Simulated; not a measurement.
# Do the potentials matter for GW? BaZnPF (P4/nmm) at Γ

Wanted: the error that frozen cores and pseudisation leave in GW for BaZnPF (P4/nmm).

Method: G0W0 on PBE, plane waves, several kinds of atomic data.

## Step 1: Starting point

The structure is tetragonal, space group P4/nmm (No. 129). Conventional cell: a = 4.156 Å, b = 4.156 Å, c = 9.457 Å, α = 90.00°, β = 90.00°, γ = 90.00°. Nearest to Ba lie 4 F at 2.62 Å and 4 P at 3.41 Å. Nearest to Zn lie 4 P at 2.51 Å. Nearest to P lie 4 Zn at 2.51 Å and 4 Ba at 3.41 Å. Nearest to F lie 4 Ba at 2.62 Å. Farther neighbours and most contacts between anions are not listed.

The cell and positions come from the Crystallography Open Database and are kept as given unless a step says otherwise. Spin-orbit coupling is left out unless a step names it.

## Step 2: PAW set soft_1 data

G0W0 replaces the xc potential by the self-energy, built once from these orbitals. Only a window of levels is corrected, while the sums run over the empty bands that the input names. This step takes PAW set soft_1 files.

This step: G0W0 on PBE, plane waves, PAW; PAW set soft_1.

Contents of input.yaml:

```yaml
crystal:
  lattice:
    - [4.15634, 0.0, 0.0]
    - [0.0, 4.15634, 0.0]
    - [0.0, 0.0, 9.45743]
  atoms:
    - { symbol: Ba, position: [0.5, 0.0, 0.33177] }
    - { symbol: Ba, position: [0.0, 0.5, 0.66823] }
    - { symbol: Zn, position: [0.5, 0.5, 0.0] }
    - { symbol: Zn, position: [0.0, 0.0, 0.0] }
    - { symbol: P, position: [0.0, 0.5, 0.1491] }
    - { symbol: P, position: [0.5, 0.0, 0.8509] }
    - { symbol: F, position: [0.5, 0.5, 0.5] }
    - { symbol: F, position: [0.0, 0.0, 0.5] }
kpoints:
  mp_grid: { grid: [2, 2, 2] }
hamiltonian:
  xc: pbe
  pseudopotentials: { kind: paw, paw: { folder: soft_1 } }
scf:
  occupations: { method: fixed }
gw:
  n_empty_bands: 681
  ecut_chi: 150.0
  qp_bands: [v6, c3]
  qp_kpoints: [[0, 0, 0]]
  screening: { model: contour_deformation }
```

Command:

```sh
$ dft run input.yaml --threads 2 --pin off --max-ram 92160MiB --backend cuda --events-out ev --progress --plain --runs-dir out --devices 1 --max-vram 13GiB
```

Numbers of over 12 decimals in the logs are rounded to 6 here.

Log:

```text
GPUs: using 1 of 1 available (devices: 1).
Engine: dft, x86_64-unknown-linux-gnu
Pseudopotentials: kind: paw
Pseudopotential: Ba, paw, valence charge 10, recommended cutoff 420 eV (normal), soft_1/Ba.paw
Pseudopotential: Zn, paw, valence charge 12, recommended cutoff 420 eV (normal), soft_1/Zn.paw
Pseudopotential: P, paw, valence charge 5, recommended cutoff 420 eV (normal), soft_1/P.paw
Pseudopotential: F, paw, valence charge 7, recommended cutoff 420 eV (normal), soft_1/F.paw
Functional definition: PBE
  parameter kappa = 0.804
  parameter beta = 0.066725
  exchange = pbe_x(kappa = kappa, mu = beta*pi^2/3)
  correlation = pbe_c(beta = beta)
device memory: the entry about to start is reckoned to put 1.4 GiB on a device that reports 37.4 GiB free (of which the cap on the GPU budget leaves the run 13.0 GiB)
GPU FFT provider: cuFFT
GPU libraries: cuBLAS 13.8.2, cuFFT 12.4.0, cuSOLVER 12.3.4
Crystal: 8 atoms, lattice volume = 163.379 Å³
Basis set: ecut = 420 eV, 3159 PW (Γ)
Bands: 42, of which v1, the nominal top of the filled ones, is band 34 counted from 1 (33 counted from 0)
Symmetry: 16 space group operations
Space group: P4/nmm (ITA 129), of the structure as read, at distance tolerance 5.5e-5 Å
k-points: 6 of 8
Non-local potential: Ba, projectors of the file, l = 0: 3, l = 1: 2, l = 2: 2, l = 3: 2
Non-local potential: Zn, projectors of the file, l = 0: 2, l = 1: 2, l = 2: 3, l = 3: 1
Non-local potential: P, projectors of the file, l = 0: 2, l = 1: 2, l = 2: 1
Non-local potential: F, projectors of the file, l = 0: 2, l = 1: 2, l = 2: 1
PAW form: soft (Blöchl's): semilocal exchange-correlation on the pseudo side does not see the compensation charge
PAW one-centre angular grid: Ba, 194 points (default); XC on 64 Gauss nodes
PAW one-centre angular grid: Zn, 590 points (default); XC on 64 Gauss nodes
PAW one-centre angular grid: P, 110 points (default); XC on 64 Gauss nodes
PAW one-centre angular grid: F, 110 points (default); XC on 64 Gauss nodes
Initial density: superposition of atomic densities (chi_scale 0.1, normalization cell, long waves 94 % of neutral atoms (reshape's long-wave potential 1.94 eV rms, cloud 3.22 Å wide))
Initial wavefunctions: pseudopotential atomic-orbital guess
GPU buffer pool allocated for 57600 grid points (all kernels)
GPU transforms: local potential and band sums: pruned to the plane-wave sphere, on 27×27×64
Functional: x = pbe(κ = 0.804, μ = 0.219515), c = pbe(β = 0.066725)
SCF iter   1: F=—  HF=-21731.972868 eV  |F-HF|=—  |Δ(HF+E_count)|=         —  Δρ=4.88e-1  dr2=1.07e3  ethr=3.10e-3  ⟨swp⟩=5.8  Hψ=1118  notcnv=0  defer=32
preconditioner: auto → Resta (q_TF=auto, 2.357 Å⁻¹)  ε∞=4.8  [insulator: Δε(μ)=0.046 eV  Ē_g=11.895 eV  n_scr=38 (ndim 8)  ℏωp=23.2 eV  f_vac=0.000  ε∞_Penn≈4.8]
SCF iter   2: F=—  HF=-21748.276574 eV  |F-HF|=—  |Δ(HF+E_count)|=    1.63e1  Δρ=4.01e-1  dr2=5.26e2  ethr=3.10e-3  ⟨swp⟩=8.2  Hψ=1859  notcnv=0  defer=26
SCF iter   3: F=—  HF=-21685.753758 eV  |F-HF|=—  |Δ(HF+E_count)|=    6.25e1  Δρ=1.72e-1  dr2=3.71e1  ethr=3.10e-3  ⟨swp⟩=6.2  Hψ=1101  notcnv=0  defer=28
SCF iter   4: F=—  HF=-21678.181376 eV  |F-HF|=—  |Δ(HF+E_count)|=    7.57e0  Δρ=9.59e-2  dr2=1.54e1  ethr=3.10e-3  ⟨swp⟩=3.0  Hψ=551  notcnv=0  defer=29
SCF iter   5: F=—  HF=-21674.347605 eV  |F-HF|=—  |Δ(HF+E_count)|=    3.83e0  Δρ=1.91e-2  dr2=1.31e0  ethr=3.10e-3  ⟨swp⟩=3.5  Hψ=601  notcnv=0  defer=33
SCF iter   6: F=—  HF=-21674.291097 eV  |F-HF|=—  |Δ(HF+E_count)|=   5.65e-2  Δρ=1.87e-2  dr2=1.20e0  ethr=1.93e-3  ⟨swp⟩=2.3  Hψ=420  notcnv=0  defer=35
SCF iter   7: F=—  HF=-21674.076719 eV  |F-HF|=—  |Δ(HF+E_count)|=   2.14e-1  Δρ=7.55e-3  dr2=2.30e-1  ethr=1.76e-3  ⟨swp⟩=2.8  Hψ=372  notcnv=0  defer=36
SCF iter   8: F=—  HF=-21674.034499 eV  |F-HF|=—  |Δ(HF+E_count)|=   4.22e-2  Δρ=3.53e-3  dr2=5.81e-2  ethr=3.38e-4  ⟨swp⟩=2.8  Hψ=363  notcnv=0  defer=36
SCF iter   9: F=—  HF=-21674.024885 eV  |F-HF|=—  |Δ(HF+E_count)|=   9.61e-3  Δρ=2.29e-3  dr2=1.92e-2  ethr=8.54e-5  ⟨swp⟩=2.7  Hψ=276  notcnv=0  defer=36
SCF iter  10: F=—  HF=-21674.019274 eV  |F-HF|=—  |Δ(HF+E_count)|=   5.61e-3  Δρ=4.01e-4  dr2=4.06e-4  ethr=2.82e-5  ⟨swp⟩=3.2  Hψ=395  notcnv=0  defer=36
SCF iter  11: F=—  HF=-21674.019271 eV  |F-HF|=—  |Δ(HF+E_count)|=   3.06e-6  Δρ=9.63e-5  dr2=2.62e-5  ethr=5.96e-7  ⟨swp⟩=2.2  Hψ=432  notcnv=0  defer=36
SCF iter  12: F=—  HF=-21674.019284 eV  |F-HF|=—  |Δ(HF+E_count)|=   1.23e-5  Δρ=4.58e-5  dr2=2.15e-6  ethr=3.85e-8  ⟨swp⟩=2.0  Hψ=408  notcnv=0  defer=35
SCF iter  13: F=-21674.019285 eV  HF=-21674.019285 eV  |F-HF|=1.81e-8  |Δ(HF+E_count)|=   1.51e-6  Δρ=6.17e-6  dr2=8.12e-8  ethr=1.47e-10  ⟨swp⟩=13.7  Hψ=1586  notcnv=0
SCF 1 converged in 13 iterations: F = -21674.019285 eV  dr2 = 8.12e-8
[...]
device memory: the entry about to start is reckoned to put 1.8 GiB on a device that reports 37.3 GiB free (of which the cap on the GPU budget leaves the run 13.0 GiB)
NSCF: frozen V_eff on 6 k-points
[...]
device memory: the entry about to start is reckoned to put 4.1 GiB on a device that reports 37.4 GiB free (of which the cap on the GPU budget leaves the run 13.0 GiB)
NSCF: frozen V_eff on 6 k-points
G₀W₀ screening: q 1/6
[... further progress lines ...]
SCF converged after 13 iterations
Free energy (F): -21674.019285 eV
Harris-Foulkes:  -21674.019285 eV  (|F-HF|=1.81e-8)
Internal energy: -21674.019285 eV  (E = F + TS)
E sigma→0 (E₀):  -21674.019285 eV
Fermi energy:    8.596858 eV
--- Per-component energies (eV) ---
  E_band       = -39.008476
  E_kinetic    = 1149.143031
  E_local      = -6445.225693  (includes V_loc(G=0)·N_el)
  E_nonlocal   = 2065.102907
  E_hartree    = 2478.842147
  E_xc         = -855.759198
  E_vxc        = -681.383827  (∫ρ·V_xc dr)
  E_paw        = -15712.066528  (= ΣΔE_a)
  E_vpaw       = -1084.334403  (= ΣTr[D̂ρ^β])
  E_aug_tail   = 0.000847  (compensation charges beyond the density's cutoff)
  E_ewald      = -4354.056797
  E_smearing   = -0.000000  (= −TS)
  E_closure    = -0.000000  (closes the sum)
  Σ components = -21674.019285   (vs F -21674.019285, Δ=0.00e0)
--- Band table (eV; the first three rows and the last of 6) ---
  k-point 0: bands = [... 30 lower, 6.3497, 8.0234, 8.5969, 8.5969, 8.9061, 10.1011, 10.8269, 10.9582, ... 4 higher]
  k-point 1: bands = [... 30 lower, 6.3477, 7.7619, 8.5913, 8.5913, 9.0074, 10.2376, 10.3719, 11.5404, ... 4 higher]
  k-point 2: bands = [... 30 lower, 7.5883, 7.5883, 7.6527, 7.6527, 10.5296, 10.5296, 11.4732, 11.4732, ... 4 higher]
  k-point 5: bands = [... 30 lower, 6.1472, 6.1472, 6.1763, 6.1763, 11.2107, 11.2107, 11.8026, 11.8026, ... 4 higher]
--- G₀W₀: contour deformation, 8 samples at zero and on the imaginary axis and 1 off it, 8 q-points, 681 empty bands' worth ---
  eigenvalues of the whole cell's RPA ε∞ on this k-mesh (on a slab, of 1 + 4πα/V) = 4.6413, 17.6711, 17.6711; static W/v taken at q = 0 is -0.054515
  bands read: the sum over 715 bands ends inside a degenerate multiplet in 6 slots, whose members it reads at an even weight; the widest, k=0: bands 715 to 716 (counted from 1) at 1/2 each
    ik  band        ε_KS         Σx   Σc(E_QP)       V_xc       Z   E_QP_lin       E_QP  E_QP is
     0    29      4.9671   -18.2704     3.2009   -14.5617  0.6682     4.4498     4.4593  root
     0    30      6.3497   -16.5718     2.6132   -13.3046  0.7181     5.6825     5.6956  root
     0    31      6.3497   -16.5718     2.6132   -13.3046  0.7181     5.6825     5.6956  root
     0    32      8.0234   -17.1522     1.6236   -15.0159  0.7443     7.5060     7.5106  root
     0    33      8.5969   -18.5486     1.9664   -15.9705  0.7422     7.9781     7.9852  root
     0    34      8.5969   -18.5486     1.9664   -15.9705  0.7422     7.9781     7.9852  root
     0    35      8.9061    -8.4739    -4.3545   -13.0817  0.7615     9.1603     9.1595  root
     0    36     10.1011    -8.4070    -4.0013   -12.4276  0.7714    10.1204    10.1204  root
     0    37     10.8269    -6.4829    -4.4420   -11.0905  0.7615    10.9931    10.9925  root
```

Run time: 14 s. Hardware: 1 × NVIDIA H100 80GB HBM3 (shared by 6 runs) with 2 threads of AMD EPYC 7R13 (Zen 3), shared host; peak memory 1.6 GiB; 17 s of CPU time.

The column dr2 measures how far the density is from self-consistency, as an energy; F and HF (Harris–Foulkes) agree once it is small.

This step gave:

```
bands summed                                 : 715
RPA ε∞ on this mesh (eigenvalues)            : 4.641, 17.67, 17.67
plane waves in the screening matrix          : 675
q-points in the mesh                         : 8
least direct G0W0 gap on the computed points : 1.174 eV
```

## Step 3: Hard PAW data

This step: G0W0 on PBE, plane waves, PAW.

input.yaml: that of step 2 with these lines changed.

```diff
@@ -18,3 +18,3 @@
   xc: pbe
-  pseudopotentials: { kind: paw, paw: { folder: soft_1 } }
+  pseudopotentials: { kind: paw, source: dft }
 scf:
```

Log:

```text
GPUs: using 1 of 1 available (devices: 1).
[...]
GPU FFT provider: cuFFT
GPU libraries: cuBLAS 13.8.2, cuFFT 12.4.0, cuSOLVER 12.3.4
Crystal: 8 atoms, lattice volume = 163.379 Å³
Basis set: ecut = 1050 eV, 12605 PW (Γ)
Bands: 51, of which v1, the nominal top of the filled ones, is band 42 counted from 1 (41 counted from 0)
Symmetry: 16 space group operations
[...]
k-points: 6 of 8
[...]
GPU buffer pool allocated for 300000 grid points (all kernels)
[...]
SCF iter   1: F=—  HF=-30044.363952 eV  |F-HF|=—  |Δ(HF+E_count)|=         —  Δρ=5.14e-1  dr2=1.28e3  ethr=3.10e-3  ⟨swp⟩=6.0  Hψ=1267  notcnv=0  defer=34
[...]
SCF iter  14: F=-29971.749232 eV  HF=-29971.749232 eV  |F-HF|=8.55e-10  |Δ(HF+E_count)|=   1.73e-7  Δρ=3.01e-6  dr2=1.73e-8  ethr=1.19e-10  ⟨swp⟩=14.8  Hψ=1584  notcnv=0
SCF 1 converged in 14 iterations: F = -29971.749232 eV  dr2 = 1.73e-8
[...]
NSCF: frozen V_eff on 6 k-points
[...]
G₀W₀ screening: q 1/6
[... further progress lines ...]
SCF converged after 14 iterations
Free energy (F): -29971.749232 eV
[...]
Internal energy: -29971.749232 eV  (E = F + TS)
E sigma→0 (E₀):  -29971.749232 eV
Fermi energy:    9.166951 eV
[...]
--- Band table (eV; the first three rows and the last of 6) ---
  k-point 0: bands = [... 38 lower, 6.9227, 8.5944, 9.1670, 9.1670, 9.4800, 10.6706, 11.4009, 11.5313, ... 5 higher]
  k-point 1: bands = [... 38 lower, 6.9208, 8.3327, 9.1614, 9.1614, 9.5816, 10.8075, 10.9459, 12.1149, ... 5 higher]
  k-point 2: bands = [... 38 lower, 8.1592, 8.1592, 8.2242, 8.2242, 11.1040, 11.1040, 12.0463, 12.0463, ... 5 higher]
  k-point 5: bands = [... 38 lower, 6.7201, 6.7201, 6.7489, 6.7489, 11.7807, 11.7807, 12.3761, 12.3761, ... 5 higher]
[...]
0    37      5.5386   -18.2810     3.2053   -14.5708  0.6683     5.0246     5.0337  root
     0    38      6.9227   -16.5769     2.6182   -13.3115  0.7190     6.2626     6.2756  root
     0    39      6.9227   -16.5769     2.6182   -13.3115  0.7190     6.2626     6.2756  root
     0    40      8.5944   -17.1608     1.6340   -15.0251  0.7436     8.0889     8.0927  root
     0    41      9.1670   -18.5510     1.9836   -15.9746  0.7428     8.5675     8.5743  root
     0    42      9.1670   -18.5510     1.9836   -15.9746  0.7428     8.5675     8.5743  root
     0    43      9.4800    -8.4471    -4.3885   -13.0530  0.7621     9.6980     9.6974  root
     0    44     10.6706    -8.4032    -4.0026   -12.4272  0.7719    10.6922    10.6922  root
     0    45     11.4009    -6.4860    -4.4563   -11.0966  0.7614    11.5555    11.5553  root
```

The job ended after 23 s (1 × NVIDIA H100 80GB HBM3 (shared by 6 runs) with 2 threads; peak memory 2.7 GiB).

Numbers from this step:

| Quantity | Value |
| --- | --- |
| bands summed | 723 |
| RPA ε∞ on this mesh (eigenvalues) | 4.641, 17.67, 17.67 |
| plane waves in the screening matrix | 675 |
| q-points in the mesh | 8 |
| least direct G0W0 gap on the computed points | 1.123 eV |

## Step 4: Norm-conserving data

This step: G0W0 on PBE, plane waves, norm-conserving pseudopotentials.

input.yaml: that of step 3 with these lines changed.

```diff
@@ -18,3 +18,3 @@
   xc: pbe
-  pseudopotentials: { kind: paw, source: dft }
+  pseudopotentials: { kind: nc }
 scf:
```

Log:

```text
GPUs: using 1 of 1 available (devices: 1).
[...]
GPU FFT provider: cuFFT
GPU libraries: cuBLAS 13.8.2, cuFFT 12.4.0, cuSOLVER 12.3.4
Crystal: 8 atoms, lattice volume = 163.379 Å³
Basis set: ecut = 1320 eV, 17833 PW (Γ)
Bands: 51, of which v1, the nominal top of the filled ones, is band 42 counted from 1 (41 counted from 0)
Symmetry: 16 space group operations
[...]
k-points: 6 of 8
[...]
0    40      8.7875   -17.1484     1.6339   -15.0160  0.7435     8.2851     8.2890  root
     0    41      9.3630   -18.5479     1.9825   -15.9754  0.7426     8.7663     8.7730  root
     0    42      9.3630   -18.5479     1.9825   -15.9754  0.7426     8.7663     8.7730  root
     0    43      9.6761    -8.4040    -4.4016   -13.0187  0.7620     9.8898     9.8892  root
     0    44     10.8657    -8.3450    -4.0013   -12.3704  0.7718    10.8897    10.8897  root
     0    45     11.5967    -6.4070    -4.4634   -11.0235  0.7613    11.7500    11.7498  root
[key lines of the parts left out:]
SCF converged after 13 iterations
Free energy (F): -14650.652690 eV
Fermi energy:    9.362961 eV
```

Run time: 27 s. Hardware: 1 × NVIDIA H100 80GB HBM3 (shared by 6 runs) with 2 threads; peak memory 3.3 GiB.

This step gave:

```
bands summed                                 : 723
RPA ε∞ on this mesh (eigenvalues)            : 4.646, 17.68, 17.68
plane waves in the screening matrix          : 675
least direct G0W0 gap on the computed points : 1.116 eV
```

## Step 5: All-electron data

This step: G0W0 on PBE, plane waves, all-electron datasets made for the crystal.

input.yaml: that of step 4 with these lines changed.

```diff
@@ -18,3 +18,3 @@
   xc: pbe
-  pseudopotentials: { kind: nc }
+  pseudopotentials: { kind: all_electron }
 scf:
```

Log:

```text
GPUs: using 1 of 1 available (devices: 1).
[...]
GPU FFT provider: cuFFT
GPU libraries: cuBLAS 13.8.2, cuFFT 12.4.0, cuSOLVER 12.3.4
Crystal: 8 atoms, lattice volume = 163.379 Å³
Basis set: ecut = 2970 eV, 60081 PW (Γ), exchange–correlation on 150×150×360 points (8 copies of the dense FFT grid, shifted against one another)
Bands: 132, of which v1, the nominal top of the filled ones, is band 110 counted from 1 (109 counted from 0)
[...]
0   108     13.2388   -17.1599     1.6052   -15.0296  0.7456    12.7089    12.7137  root
     0   109     13.8107   -18.5568     1.9509   -15.9854  0.7439    13.1828    13.1902  root
     0   110     13.8107   -18.5568     1.9509   -15.9854  0.7439    13.1828    13.1902  root
     0   111     14.1245    -8.4531    -4.3960   -13.0576  0.7628    14.3335    14.3330  root
     0   112     15.3159    -8.4102    -4.0199   -12.4377  0.7725    15.3235    15.3235  root
     0   113     16.0436    -6.4912    -4.4696   -11.1033  0.7629    16.1864    16.1860  root
[key lines of the parts left out:]
SCF converged after 13 iterations
Free energy (F): -564554.598135 eV
Fermi energy:    13.810675 eV
```

Elapsed: 74 s, on 1 × NVIDIA H100 80GB HBM3 (shared by 6 runs) with 2 threads; peak memory 10 GiB.

This step gave:

```yaml
bands_summed: 791
rpa_eps_infinity_on_this_mesh_eigenvalues: 4.646, 17.65, 17.65
plane_waves_in_the_screening_matrix: 675
least_direct_g0w0_gap_on_the_computed_points: 1.143 eV
```

## Step 6: The levels at Γ

PBE levels at Γ, in eV from the top filled level at Γ, which need not be the valence top:

```
band  PAW set soft_1  hard PAW  norm-conserving  all-electron
  v6          -3.630    -3.628           -3.632        -3.632
  v5          -2.247    -2.244           -2.244        -2.243
  v4          -2.247    -2.244           -2.244        -2.243
  v3          -0.573    -0.573           -0.575        -0.572
  v2           0.000     0.000            0.000         0.000
  v1           0.000     0.000            0.000         0.000
  c1           0.309     0.313            0.313         0.314
  c2           1.504     1.504            1.503         1.505
  c3           2.230     2.234            2.234         2.233
```

G0W0 levels at Γ, in eV from the top filled level at Γ, which need not be the valence top:

```
band  PAW set soft_1  hard PAW  norm-conserving  all-electron
  v6          -3.526    -3.541           -3.547        -3.533
  v5          -2.290    -2.299           -2.303        -2.289
  v4          -2.290    -2.299           -2.303        -2.289
  v3          -0.475    -0.482           -0.484        -0.477
  v2           0.000     0.000            0.000         0.000
  v1           0.000     0.000            0.000         0.000
  c1           1.174     1.123            1.116         1.143
  c2           2.135     2.118            2.117         2.133
  c3           3.007     2.981            2.977         2.996
```

Times are wall times on 1 × NVIDIA H100 80GB HBM3 (shared by 6 runs) with 2 threads of AMD EPYC 7R13 (Zen 3), shared host, good to a factor of about two.

```
           data  cutoff (eV)  plane waves  electrons  time  host memory (GiB)
 PAW set soft_1          420         3159       68.0  14 s                1.6
       hard PAW         1050        12605       84.0  23 s                2.7
norm-conserving         1320        17833       84.0  27 s                3.3
   all-electron         2970        60081      220.0  74 s                 10
```

## Step 7: Results

| Property | Result |
| --- | --- |
| PAW set soft_1 | direct gap at Γ 1.17 eV (start 0.31 eV) |
| hard PAW | direct gap at Γ 1.12 eV (start 0.31 eV) |
| norm-conserving | direct gap at Γ 1.12 eV (start 0.31 eV) |
| all-electron | direct gap at Γ 1.14 eV (start 0.31 eV) |
| settings | 2×2×2 mesh, 681 empty bands, screening to 150 eV |

**Reading.** Against the all-electron run, the direct G0W0 gap at Γ differs by +0.03 eV (PAW set soft_1), −0.02 eV (hard PAW) and −0.03 eV (norm-conserving), and the starting gap by −0.005, −0.001 and −0.001 eV. The largest difference in any level is +0.03 eV, for c1 on PAW set soft_1 data. All runs share mesh, empty bands and screening cutoff, which are modest; harder data converge more slowly in bands, so part of the differences is basis error. A d shell, filled or nearly so, lies near the gap. One-shot GW converges very slowly in bands there, not always from below, and on a semilocal start the gap tends to come out low; starts rich in exact exchange can overshoot instead. The many-body steps are scalar-relativistic: spin-orbit coupling is not in them.

[Paths, hosts, dates, memory and timing lines, banners, echoed tables and standing remarks are left out of the program output.]

[Logs are printed without paths, hosts, clocks, repeated set-up lines and the standing remarks that a program may print on its own settings, such as how far it seeks lower states.]

[Runs of the session that timed out or met a known fault of the program may be left out.]

[Cells called generated may have been cut or substituted from an entry of the Crystallography Open Database or the Materials Project.]

[Hosts, paths, dates, database ids (printed as entryN), source tags and the programs' standing remarks are cut or masked in the printed files.]
